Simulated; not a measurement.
## MnGe: Hubbard U from linear response

Wanted: U for Mn in MnGe without fitting to experiment, with its cost and its spread between recipes.

Program: an electronic-structure code. Level of theory: functionals named at each step; plane waves, collinear spin, no spin–orbit coupling. Results are calculated unless marked as measured.

This is a report of a sequence of runs, with most program output left out.

In doubt: warnings of the run leave room for a lower electronic state (in some of the runs), so energies may not be the lowest and differences between runs may mislead.

### 1. The starting structure

It takes space group P2_13 (No. 198, cubic). The conventional cell has a = 4.725 Å, b = 4.725 Å, c = 4.725 Å, α = 90.00°, β = 90.00°, γ = 90.00°. Mn has 7 Ge at 2.41 to 2.65 Å nearest. Nearest to Ge lie 7 Mn at 2.41 to 2.65 Å. Farther neighbours are not listed.

The cell comes from a database of computed structures, and need not be the one that the compound takes in experiment.

### 2. The reference order

The response depends on the magnetic state, so a state is chosen first.

2 starts were run under PBE; the lowest per atom is taken, and its run is shown. Energies are taken at zero occupation width.

input.yaml

```yaml
crystal:
  lattice:
    - [4.72500306, 0.0, 0.0]
    - [0.0, 4.72500306, 0.0]
    - [0.0, 0.0, 4.72500306]
  atoms:
    - { symbol: Mn, position: [0.63711182, 0.13711182, 0.36288818], spin: 3.5 }
    - { symbol: Mn, position: [0.13711182, 0.36288818, 0.63711182], spin: 3.5 }
    - { symbol: Mn, position: [0.36288818, 0.63711182, 0.13711182], spin: 3.5 }
    - { symbol: Mn, position: [0.86288818, 0.86288818, 0.86288818], spin: 3.5 }
    - { symbol: Ge, position: [0.34236337, 0.84236337, 0.65763663] }
    - { symbol: Ge, position: [0.84236337, 0.65763663, 0.34236337] }
    - { symbol: Ge, position: [0.65763663, 0.34236337, 0.84236337] }
    - { symbol: Ge, position: [0.15763663, 0.15763663, 0.15763663] }
magnetization:
  spin_polarized: true
kpoints:
  mp_grid: { grid: [8, 8, 8] }
hamiltonian:
  xc: pbe
scf:
  occupations: { method: fermi_dirac, width: 0.09 }
output:
  eigenvalues: true
```

The run is started by

```bash
dft run input.yaml --threads 4 --pin off --max-ram 9216MiB --backend cpu --events-out ev --progress --plain --runs-dir out
```

Wall time 59 s (4 threads of Arm Neoverse V2, shared host); peak memory 2.3 GiB.

```
           start  atoms        final state  energy (meV an atom)
   parallel ++++      8      ferromagnetic                   0.0
compensated ++−−      8  antiferromagnetic                  48.9
```

Spin moment in the sphere by atom:

```
atom  spin moment in the sphere (μB)
 Mn1                            2.00
 Mn2                            2.00
 Mn3                            2.00
 Mn4                            2.00
 Ge5                           -0.09
 Ge6                           -0.09
 Ge7                           -0.09
 Ge8                           -0.09
```

Spin density of the compensated ++−− start:

Spin density in the ac plane at fractional y = 0.137, with atoms of Mn and Ge within 0.2 Å of it.

Ten even steps from '_' (0.0 e/Å³) to '@' (2.7 e/Å³), each cell a mean:
```
____________________________
____________________________
____________________________
____________________________
____________________________
____________________________
__________________..________
______________..==++::______
______________::##@@==______
______________..++**::______
________________....________
____________________________
____________________________
____________________________
```
Columns run along a (4.7 Å), rows up along c (4.7 Å). Atoms in or near the plane, at fractional coordinates: Mn at (0.64, 0.36), Ge at (0.16, 0.16).

### 3. PBE

A run without U, to see what the plain functional makes of this start.

input.yaml

```yaml
crystal:
  lattice:
    - [4.72500306, 0.0, 0.0]
    - [0.0, 4.72500306, 0.0]
    - [0.0, 0.0, 4.72500306]
  atoms:
    - { symbol: Mn, position: [0.63711182, 0.13711182, 0.36288818], spin: 2.2 }
    - { symbol: Mn, position: [0.13711182, 0.36288818, 0.63711182], spin: 2.2 }
    - { symbol: Mn, position: [0.36288818, 0.63711182, 0.13711182], spin: 2.2 }
    - { symbol: Mn, position: [0.86288818, 0.86288818, 0.86288818], spin: 2.2 }
    - { symbol: Ge, position: [0.34236337, 0.84236337, 0.65763663] }
    - { symbol: Ge, position: [0.84236337, 0.65763663, 0.34236337] }
    - { symbol: Ge, position: [0.65763663, 0.34236337, 0.84236337] }
    - { symbol: Ge, position: [0.15763663, 0.15763663, 0.15763663] }
magnetization:
  spin_polarized: true
kpoints:
  mp_grid: { grid: [9, 9, 9] }
hamiltonian:
  xc: pbe
scf:
  occupations: { method: fermi_dirac, width: 0.1 }
output:
  eigenvalues: true
```

Wall time 26 s (4 threads); peak memory 0.8 GiB.

This step gave:

| Item | Value |
| --- | --- |
| magnetization | 7.563 μB |
| final state | ferromagnetic |
| largest moment | 1.982 μB |

### 4. PBE, one cell

The cheapest recipe shifts the site in the one cell.

Changes to input.yaml since step 3:

```diff
@@ -17,5 +17,6 @@
 kpoints:
-  mp_grid: { grid: [9, 9, 9] }
+  mp_grid: { grid: [6, 6, 6] }
 hamiltonian:
   xc: pbe
+  hubbard: { sites: [{ species: Mn, l: d, u_eff: linear-response }] }
 scf:
```

Run time: 64 s. Hardware: 4 threads; peak memory 0.96 GiB.

Bare and screened response, and U:

```
           site  electrons  χ₀ (1/eV)  χ (1/eV)  U (eV)
Mn1 and 3 alike      6.016     -1.251   -0.1814    4.70
```

For Mn1 the on-site elements alone give 1/χ₀ − 1/χ = 4.71 eV, the inverses of the full matrices 4.54 eV, and the program reports 4.70 eV, after an interpolation towards a dense mesh that it makes on unshifted meshes and on single cells of several shells. The state, moments and gap printed next belong to the closing SCF at this U.

Read from the output:

- magnetization: 13.45 μB
- final state: ferromagnetic
- largest moment: 3.546 μB

U on Mn is 4.70 eV. All images of the site are shifted together here, so the value is not converged.

### 5. PBE, q-mesh 2×2×2

A mesh of wavevectors stands for a supercell in which the shifted site is farther from its images.

Changes to input.yaml since step 4:

```diff
@@ -20,3 +20,5 @@
   xc: pbe
-  hubbard: { sites: [{ species: Mn, l: d, u_eff: linear-response }] }
+  hubbard:
+    sites: [{ species: Mn, l: d, u_eff: linear-response }]
+    lr: { qmesh: [2, 2, 2] }
 scf:
```

It took 7.6 min on 4 threads; peak memory 2.9 GiB; 30 min of CPU time.

The response of each shell:

```
           site  electrons  χ₀ (1/eV)  χ (1/eV)  U (eV)
Mn1 and 3 alike      6.016     -1.463   -0.1805    4.92
```

For Mn1 the on-site elements alone give 1/χ₀ − 1/χ = 4.86 eV, the inverses of the full matrices 4.89 eV, and the program reports 4.92 eV, after an interpolation towards a dense mesh that it makes on unshifted meshes and on single cells of several shells. The state, moments and gap printed next belong to the closing SCF at this U.

This step gave:

| Quantity | Value |
| --- | --- |
| magnetization | 13.63 μB |
| final state | ferromagnetic |
| largest moment | 3.587 μB |

U on Mn is 4.92 eV here against 4.70 eV (+5 %) in the run that differs in the way the response is sampled alone (PBE, one cell), at 7.2 times its CPU time.

### 6. PBE, shifted q-mesh 2×2×2

A mesh of wavevectors stands for a supercell in which the shifted site is farther from its images; shifted off q = 0, it leaves out the wavevector at which all images move together.

Changes to input.yaml since step 5:

```diff
@@ -17,3 +17,3 @@
 kpoints:
-  mp_grid: { grid: [6, 6, 6] }
+  mp_grid: { grid: [8, 8, 8] }
 hamiltonian:
@@ -22,3 +22,3 @@
     sites: [{ species: Mn, l: d, u_eff: linear-response }]
-    lr: { qmesh: [2, 2, 2] }
+    lr: { qmesh: [2, 2, 2], qmesh_shift: [0.5, 0.5, 0.5] }
 scf:
```

The job ended after 21 min (4 threads; peak memory 8.9 GiB).

The run was stopped unfinished when the time set aside for it ran out, so what it printed is not taken as a result.

### 7. PBE, one cell, self-consistent

The one-shot value comes from a state without U, which may be far from the corrected one. Cycling feeds each U back until it stands.

Changes to input.yaml since step 6:

```diff
@@ -17,3 +17,3 @@
 kpoints:
-  mp_grid: { grid: [8, 8, 8] }
+  mp_grid: { grid: [6, 6, 6] }
 hamiltonian:
@@ -21,4 +21,4 @@
   hubbard:
-    sites: [{ species: Mn, l: d, u_eff: linear-response }]
-    lr: { qmesh: [2, 2, 2], qmesh_shift: [0.5, 0.5, 0.5] }
+    sites: [{ species: Mn, l: d, u_eff: self-consistent }]
+    lr: { max_cycles: 12 }
 scf:
```

Elapsed: 6.7 min, on 4 threads; peak memory 0.96 GiB; 26 min of CPU time.

U by cycle:

```
cycle  U put in (eV)  largest change (eV)
    1              0                  4.7
    2           4.71                 0.78
    3           3.92                 0.11
    4           4.03                0.041
    5           3.99                0.014
    6           4.01               0.0052
```

Site by site:

```
           site  electrons  χ₀ (1/eV)  χ (1/eV)  U (eV)
Mn1 and 3 alike      5.783    -0.5221   -0.1671    4.00
```

For Mn1 the on-site elements alone give 1/χ₀ − 1/χ = 4.07 eV, the inverses of the full matrices 3.88 eV, and the program reports 4.00 eV, after an interpolation towards a dense mesh that it makes on unshifted meshes and on single cells of several shells. The state, moments and gap printed next belong to the closing SCF at this U.

Numbers from this step:

* magnetization: 12.66 μB
* final state: ferromagnetic
* largest moment: 3.371 μB

U on Mn is 4.00 eV here against 4.70 eV (-15 %) in the run that differs in self-consistency alone (PBE, one cell), at 6.3 times its CPU time. Both come from one cell, whose images are shifted too.

### 8. Side by side

```
                           run  k-mesh  state of the response  U(Mn) (eV)  largest moment at that U (μB)  CPU time
                           PBE   9×9×9                      -           0                           1.98   1.7 min
                 PBE, one cell   6×6×6           chosen order        4.70                           3.55   4.2 min
             PBE, q-mesh 2×2×2   6×6×6           chosen order        4.92                           3.59    30 min
PBE, one cell, self-consistent   6×6×6           chosen order        4.00                           3.37    26 min
```

### 9. What came out

```yaml
u_mn_one_shot_value_on_the_finest_mesh: 4.92 eV
u_mn_self_consistent_one_cell: 4.00 eV
range_of_u_mn_over_these_recipes: 4.00 to 4.92 eV
```

Linear response puts U for Mn in MnGe at 4.9 eV (PBE, q-mesh 2×2×2), and the recipes tried spread from 4.0 to 4.9 eV. The cheapest one-shot value (PBE, one cell) is 4.70 eV and that on the finest mesh (PBE, q-mesh 2×2×2) 4.92 eV, -4 % apart, at 7.2 times the CPU time. Iterating U to self-consistency took 6 cycles and ends at 4.00 eV, against 4.70 eV in one shot on the same sampling. The magnetic states on which the responses were measured: chosen order; 2 starts finished among the 2 run to choose the order.

[Logs and program files are shortened in this print: banners, set-up blocks, solver, clock and traceback lines can be left out without a mark of their own.]

[Logs are printed without paths, hosts, clocks, repeated set-up lines and the standing remarks that a program may print on its own settings, such as how far it seeks lower states.]

[Hosts, paths, dates, database ids (printed as entryN), source tags and the programs' standing remarks are cut or masked in the printed files.]

[Where a cell is said to come from a database of computed structures, the database is the Materials Project.]
